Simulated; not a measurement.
**V_F in LiF (Fm-3m): charge-transition levels and formation energies**

Charge states of V_F in LiF (Fm-3m), set against the band edges. Model: a cell of 96 host atoms with 1 F taken out.

Method: place-levels on PBEsol runs: charge-transition levels and formation energies with image-charge correction and potential alignment at the atomic sites; PAW set soft_1.

## Step 1: Starting point

The cell holds 95 atoms: 48 Li and 47 F. Its edges and angles: a = 8.499 Å, b = 11.332 Å, c = 11.332 Å, α = 60.0°, β = 60.0°, γ = 60.0°. It derives from LiF (space group Fm-3m). Nearest the centre at fractional (0.500, 0.625, 0.375): Li90 at 2.00 Å, Li60 at 2.00 Å, Li58 at 2.00 Å, Li52 at 2.00 Å, Li82 at 2.00 Å, Li84 at 2.00 Å, F59 at 2.83 Å, F28 at 2.83 Å.

Screening for the image-charge correction: ε∞ = 2.09, ε0 = 9.46, from a response run on this crystal (DFPT, PBEsol) at that run's own cell.

The cell's shortest repeat is 8.5 Å.

## Step 2: The runs of each charge state

Levels follow from differences of total energies between charge states, each relaxed by itself.

Random displacements of about 0.05 Å break the site symmetry at the start, so that the relaxation can reach a distorted minimum if there is one. Forces are taken at one point at (¼, ¼, ¼). The cell holds 1 electron more than the neutral one, with a uniform background that keeps it neutral on the whole.

The sampling was tested on the host first: at the k-points planned (1x1x1 shifted 0.25 0.25 0.25) its energy lies 0.000 eV an atom from the dense-mesh value, under the bound of 0.02 eV set for this test; that bounds the host's error, not the defect's.

One of the inputs; charge, spin and start change from state to state.

File qm1.relax/input.yaml:

```yaml
crystal:
  lattice:
    - [0.0, 6.00988155, 6.00988155]
    - [8.0131754, 0.0, 8.0131754]
    - [8.0131754, 8.0131754, 0.0]
  atoms:
    - { symbol: Li, position: [0.0, 0.0, 0.0] }
    - { symbol: F, position: [0.16666667, 0.125, 0.125] }
[... 17 atom lines left out ...]
    - { symbol: F, position: [0.16666667, 0.625, 0.375] }
[... 1 atom line left out ...]
    - { symbol: F, position: [0.16666667, 0.625, 0.625] }
[... 5 atom lines left out ...]
    - { symbol: F, position: [0.16666667, 0.875, 0.375] }
[... 15 atom lines left out ...]
    - { symbol: F, position: [0.5, 0.375, 0.375] }
[... 1 atom line left out ...]
    - { symbol: F, position: [0.5, 0.375, 0.625] }
[... 3 atom lines left out ...]
    - { symbol: F, position: [0.5, 0.625, 0.125] }
[... 1 atom line left out ...]
    - { symbol: Li, position: [0.33333333, 0.5, 0.5] }
    - { symbol: F, position: [0.5, 0.625, 0.625] }
[... 3 atom lines left out ...]
    - { symbol: F, position: [0.5, 0.875, 0.125] }
    - { symbol: Li, position: [0.33333333, 0.75, 0.25] }
    - { symbol: F, position: [0.5, 0.875, 0.375] }
    - { symbol: Li, position: [0.33333333, 0.75, 0.5] }
[... 14 atom lines left out ...]
    - { symbol: F, position: [0.83333333, 0.375, 0.375] }
[... 5 atom lines left out ...]
    - { symbol: F, position: [0.83333333, 0.625, 0.125] }
    - { symbol: Li, position: [0.66666667, 0.5, 0.25] }
    - { symbol: F, position: [0.83333333, 0.625, 0.375] }
    - { symbol: Li, position: [0.66666667, 0.5, 0.5] }
[... 3 atom lines left out ...]
    - { symbol: Li, position: [0.66666667, 0.75, 0.0] }
[... 1 atom line left out ...]
    - { symbol: Li, position: [0.66666667, 0.75, 0.25] }
[... 1 atom line left out ...]
    - { symbol: Li, position: [0.66666667, 0.75, 0.5] }
[... 2 atom lines left out ...]
    - { symbol: F, position: [0.83333333, 0.875, 0.875] }
  host:
    repeats: [3, 4, 4]
    atoms:
      - { symbol: Li, position: [0.0, 0.0, 0.0] }
      - { symbol: F, position: [0.5, 0.5, 0.5] }
total_charge: -1
basis:
  ecutwfc: 420
  xc_grid: 2
hamiltonian:
  xc: pbesol
  pseudopotentials: { kind: paw, paw: { folder: soft_1 }, xc_functional: pbe }
kpoints:
  mp_grid: { grid: [1, 1, 1], shift: [0.25, 0.25, 0.25] }
scf:
  occupations: { method: fixed }
  max_iter: 60
output:
  forces: true
  charged_corrections:
    epsilon: 2.09
    static_epsilon: 9.46
    defect_position: [0.5, 0.625, 0.375]
relax:
  f_tol: 0.02
  max_steps: 80
  random_displacement: { amplitude: 0.05, seed: 1965 }
checkpoint:
  write: "../qm1.relax.run"
  compress: false
  write_wavefunctions: true
  write_every: 100000
```

Run with:

```sh
dft run input.yaml --threads 4 --pin off --max-ram 7536MiB --backend cpu --events-out ev --progress --plain --runs-dir out
```

Defect states can disperse in a cell of this size, so the energy is taken again at a 2×2×2 shifted mesh, on the relaxed structure.

The run of this state that the levels use, under PBEsol:

File qm1.point/input.yaml:

```yaml
crystal:
  checkpoint: "../qm1.relax.run"
  host: checkpoint
total_charge: -1
basis:
  ecutwfc: 420
  xc_grid: 2
hamiltonian:
  xc: pbesol
  pseudopotentials: { kind: paw, paw: { folder: soft_1 }, xc_functional: pbe }
kpoints:
  mp_grid: { grid: [2, 2, 2], shift: [0.5, 0.5, 0.5] }
scf:
  occupations: { method: fermi_dirac, width: 0.01 }
  max_iter: 60
output:
  forces: true
  eigenvalues: true
  charged_corrections:
    epsilon: 2.09
    static_epsilon: 9.46
    defect_position: [0.5, 0.625, 0.375]
  eigenstates: { localisation: true }
  populations: true
  band_densities: [{ bands: [v1, v1] }, { bands: [c1, c1] }]
  write_density: true
  write_potential: true
  volumetric_format: npy
checkpoint:
  read: "../qm1.relax.run"
  write: "../qm1.point.run"
  compress: false
  write_wavefunctions: false
  write_every: 100000
```

Relaxations under PBEsol at one point at (¼, ¼, ¼); times on 4 threads of Arm Neoverse V1, shared host:

| charge | moment (μB) | occupations | outcome | steps | largest displacement against the far atoms (Å) | time |
| --- | --- | --- | --- | --- | --- | --- |
| −1 | 0 | fixed | converged | 5 | 0.09 | 60 s |
| 0 | 1 | fixed | converged | 4 | 0.05 | 94 s |
| +1 | 0 | fixed | converged | 5 | 0.21 | 57 s |

Single points under PBEsol at a 2×2×2 shifted mesh; times on 4 threads of Arm Neoverse V1, shared host:

| charge | moment (μB) | occupations | outcome | time |
| --- | --- | --- | --- | --- |
| −1 | 0 | fermi-dirac | converged | 1.7 min |
| 0 | 1 | fermi-dirac | converged | 3.9 min |
| +1 | 0 | fermi-dirac | converged | 1.8 min |

Distances (Å) from the ideal centre to the nearest atoms after relaxation with PBEsol:

| charge | moment (μB) | 1. | 2. | 3. | 4. | 5. | 6. |
| --- | --- | --- | --- | --- | --- | --- | --- |
| −1 | 0 | Li 1.92 | Li 1.92 | Li 1.92 | Li 1.92 | Li 1.92 | Li 1.93 |
| 0 | 1 | Li 2.04 | Li 2.05 | Li 2.05 | Li 2.05 | Li 2.05 | Li 2.05 |
| +1 | 0 | Li 2.21 | Li 2.21 | Li 2.21 | Li 2.21 | Li 2.22 | Li 2.22 |

## Step 3: Levels against the band edges, PBEsol

A charged cell interacts with its images and the background, and its potential has another zero than the host's. place-levels removes the first by a point-charge model, screened by the static dielectric constant since the ions have relaxed around the charge, and the second by comparing potentials at atoms far from the defect.

The host is a run of the defect-free crystal in the same cutoffs, grids and k-points, so that basis and sampling errors cancel in part in the differences. The host is run in a cell of 2 atoms on a matching mesh. Its band edges are searched through the zone by a band path, so the gap is smaller than, or equal to, that on the mesh. Chemical potentials are energies per atom of F (F2 molecule), run with the same functional and cutoff.

File levels.point.yaml:

```yaml
host:
  run: host.point.run
states: [qm1.point.run, q0_M1.point.run, qp1.point.run]
geometry_from:
  qm1.point.run: qm1.relax.run
  q0_M1.point.run: q0_M1.relax.run
  qp1.point.run: qp1.relax.run
chemical_potentials:
  F:
    energy: -797.650638
    dataset: "<sha256 of the dataset>"
epsilon: 2.09
static_epsilon: 9.46
vertical:
  - { from: qm1.point.run, to: qm1.point_neutral.run }
  - { from: qp1.point.run, to: qp1.point_neutral.run }
```

Run with:

```sh
dft place-levels levels.point.yaml -- --threads 4 --pin off --max-ram 7536MiB
```

Numbers of over 12 decimals in the logs are rounded to 6 here.

Log:

```text
[... repeated set-up lines and file paths are left out, and long positions are rounded to six places ...]
(+1/0) 6.096 eV above the valence edge, 2.961 eV under the conduction edge
(0/-1) 7.470 eV above the valence edge, 1.587 eV under the conduction edge
formation energy of charge +1: +0.902 eV with the Fermi level at the valence edge
formation energy of charge 0: +6.999 eV with the Fermi level at the valence edge
formation energy of charge -1: +14.469 eV with the Fermi level at the valence edge
vertical -1 to 0: no energy, since no alignment is typed
  the change from vertical[0].from (qm1.point.run) to vertical[0].to (qm1.point_neutral.run): by its potential at epsilon 2.09 it stands at 0.500 0.625 0.375, with an rms radius of about 1.3 Å (0.7 0.7 0.7 Å across the planes of the cell's vectors); [...]
vertical +1 to 0: no energy, since no alignment is typed
  the change from vertical[1].from (qp1.point.run) to vertical[1].to (qp1.point_neutral.run): by its potential at epsilon 2.09 it stands at 0.500 0.625 0.375, with an rms radius of about 1.3 Å (0.7 0.8 0.8 Å across the planes of the cell's vectors); [...]
  edges by pbesol, gap 9.057 eV; the host is sampled to repeats of 20.43 Å
  the defect's cells are sampled to repeats of 20.43 Å, like sampling
  charge +1: -47517.3856 eV with its correction of +0.129 eV, at epsilon 9.46, aligned at sites: -0.1071 eV, mean over 63 atomic sites at or beyond 4.25 Å from the defect at [0.5000, 0.6250, 0.3750], with +0.000000 for the charge's moments and without [...]
  charge 0: +0.000 eV for its dipole among its images, +0.000 omitted
  charge -1: -47501.8257 eV with its correction of +0.360 eV, at epsilon 9.46, aligned at sites: -0.1235 eV, mean over 63 atomic sites at or beyond 4.25 Å from the defect at [0.5000, 0.6250, 0.3750], with -0.005758 for the charge's moments and without [...]
  of states[1] (q0_M1.point.run): stability_check_not_made
```

The job ended after 0.39 s (4 threads of Arm Neoverse V1, shared host).

Levels between the charges placed, in eV above the valence top:

|  | gap (eV) | (+1/0) | (0/−1) |
| --- | --- | --- | --- |
| PBEsol | 9.06 | 6.10 | 7.47 |

Corrections by state:

| charge | moment (μB) | image terms and alignment (eV) | band filling (eV) | ε used | over the lowest of its charge, as the program ranks them, band filling apart (eV) |
| --- | --- | --- | --- | --- | --- |
| +1 | 0.0 | 0.129 | - | 9.46 | 0.000 |
| 0 | 1.0 | 0.000 | - | - | 0.000 |
| −1 | 0.0 | 0.360 | - | 9.46 | 0.000 |

The charged structures listed were also run neutral, and place-levels reads from each pair, by the potential or the spins, how wide the charge is by which they differ; that can be the carrier of either run.

| charge | rms radius (Å) | spread where it is widest against the cell (Å) | wide from (Å) | reading |
| --- | --- | --- | --- | --- |
| +1 | 1.3 | 0.71 | 1.20 | narrow |
| −1 | 1.3 | 0.68 | 1.20 | narrow |

The neutral runs of these pairs need not share the spin of the lowest neutral state, and very wide values only mean spread over the cell.

From the program's caveats on the states, each cut to its opening words:

- charge 0 (1 μB): flagged: stability check not made

The host's formation energy from the elements is -2.957 eV per atom; it sets how far the chemical potentials can move.

Limit set by the element alone; other compounds of these elements are not counted. Chemical potentials from the elements' reference states: F 0.00 eV, Li -5.91 eV. Formation energy by charge state (F-rich; gap 9.06 eV):

| charge | at valence top (eV) | at conduction bottom (eV) | correction included (eV) |
| --- | --- | --- | --- |
| +1 | 0.90 | 9.96 | 0.13 |
| 0 | 7.00 | 7.00 | 0.00 |
| −1 | 14.47 | 5.41 | 0.36 |

```tsv
Fermi level (eV)	lowest formation energy (eV)
0.00	0.90
0.82	1.73
1.65	2.55
2.47	3.37
3.29	4.19
4.11	5.02
4.94	5.85
5.77	6.67
6.59	7.00
7.41	7.00
8.23	6.23
9.06	5.41
```

Limit set by the element alone; other compounds of these elements are not counted. Chemical potentials from the elements' reference states: Li 0.00 eV, F -5.91 eV. Formation energy by charge state (Li-rich; gap 9.06 eV):

| charge | at valence top (eV) | at conduction bottom (eV) | correction included (eV) |
| --- | --- | --- | --- |
| +1 | -5.01 | 4.05 | 0.13 |
| 0 | 1.08 | 1.08 | 0.00 |
| −1 | 8.56 | -0.50 | 0.36 |

Fermi level (eV), lowest formation energy (eV) and a bar from the least value:
```
     0.00      -5.01 
     0.82      -4.19 ####
     1.65      -3.37 ########
     2.47      -2.54 ############
     3.29      -1.72 ################
     4.11      -0.90 ####################
     4.94      -0.07 ########################
     5.77       0.76 ############################
     6.59       1.08 ##############################
     7.41       1.08 ##############################
     8.23       0.32 ##########################
     9.06      -0.50 ######################
```

## Step 4: Effect of the sampling

The relaxations' own energies give the levels at their sampling, for comparison.

File levels.relax_mesh.yaml:

```yaml
host:
  run: host.relax.run
states: [qm1.relax.run, q0_M1.relax.run, qp1.relax.run]
chemical_potentials:
  F:
    energy: -797.650638
    dataset: "<sha256 of the dataset>"
```

Run with:

```sh
dft place-levels levels.relax_mesh.yaml -- --threads 4 --pin off --max-ram 7536MiB
```

Log:

```text
(+1/0) 6.084 eV above the valence edge, 2.972 eV under the conduction edge
(0/-1) 7.450 eV above the valence edge, 1.607 eV under the conduction edge
formation energy of charge +1: +0.903 eV with the Fermi level at the valence edge
formation energy of charge 0: +6.987 eV with the Fermi level at the valence edge
formation energy of charge -1: +14.437 eV with the Fermi level at the valence edge
  edges by pbesol, gap 9.057 eV; the host is sampled to repeats of 10.21 Å
[... the lines on each state left out ...]
```

It took 0.13 s on 4 threads.

Levels between neighbouring charges, in eV above the valence top:

|  | gap (eV) | (+1/0) | (0/−1) |
| --- | --- | --- | --- |
| one point at (¼, ¼, ¼) | 9.06 | 6.08 | 7.45 |
| a 2×2×2 shifted mesh | 9.06 | 6.10 | 7.47 |

Going from one point at (¼, ¼, ¼) to a 2×2×2 shifted mesh moves the levels that carry no band-filling term by up to 0.02 eV and formation energies against the elements by up to 0.03 eV.

## Step 5: Summary of results

- gap of the host: 9.06 eV (PBEsol)
- level (plus 1/0): 6.10 eV above the valence top
- level (0/minus 1): 7.47 eV above the valence top
- lowest of the charges placed, just above the valence top (0.02 eV): +1
- lowest of the charges placed, just below the conduction bottom (0.02 eV): −1
- lowest formation energy at mid-gap of the charges run, F-rich: 5.43 eV
- lowest formation energy at mid-gap of the charges run, Li-rich: -0.48 eV

**Reading.** Of the charges placed (−1, 0 and +1), the lowest changes at 6.10 eV (+1/0) and 7.47 eV (0/−1) above the valence top, in a gap of 9.06 eV. Charges above +1 and below −1 were not placed, so these runs say nothing of levels that involve them. States placed: +1 at 0 μB; 0 at 1 μB; −1 at 0 μB. Other spin states or structures, where not listed, weren't placed. Going from one point at (¼, ¼, ¼) to a 2×2×2 shifted mesh moves the levels that carry no band-filling term by up to 0.02 eV and formation energies against the elements by up to 0.03 eV. Limits: the images are only 8.5 Å apart; PBEsol makes the gap too small and tends to spread out bound carriers; where a gas molecule sets a chemical potential or the host's formation energy, its binding is uncorrected.

[Logs are printed without paths, hosts, clocks, repeated set-up lines and the standing remarks that a program may print on its own settings, such as how far it seeks lower states.]

[Hosts, paths, dates, database ids (printed as entryN), source tags and the programs' standing remarks are cut or masked in the printed files.]

[Where a table of states has a column of steps, it counts the stored structures, which are thinned; the runs took as many ionic steps or more.]

[A defect's name tells the site on which it was built; relaxed atoms can leave that site.]

[For some hosts the program warned that the k-mesh of the response run may be too coarse for force constants and the static dielectric constant; such warnings are not shown here.]
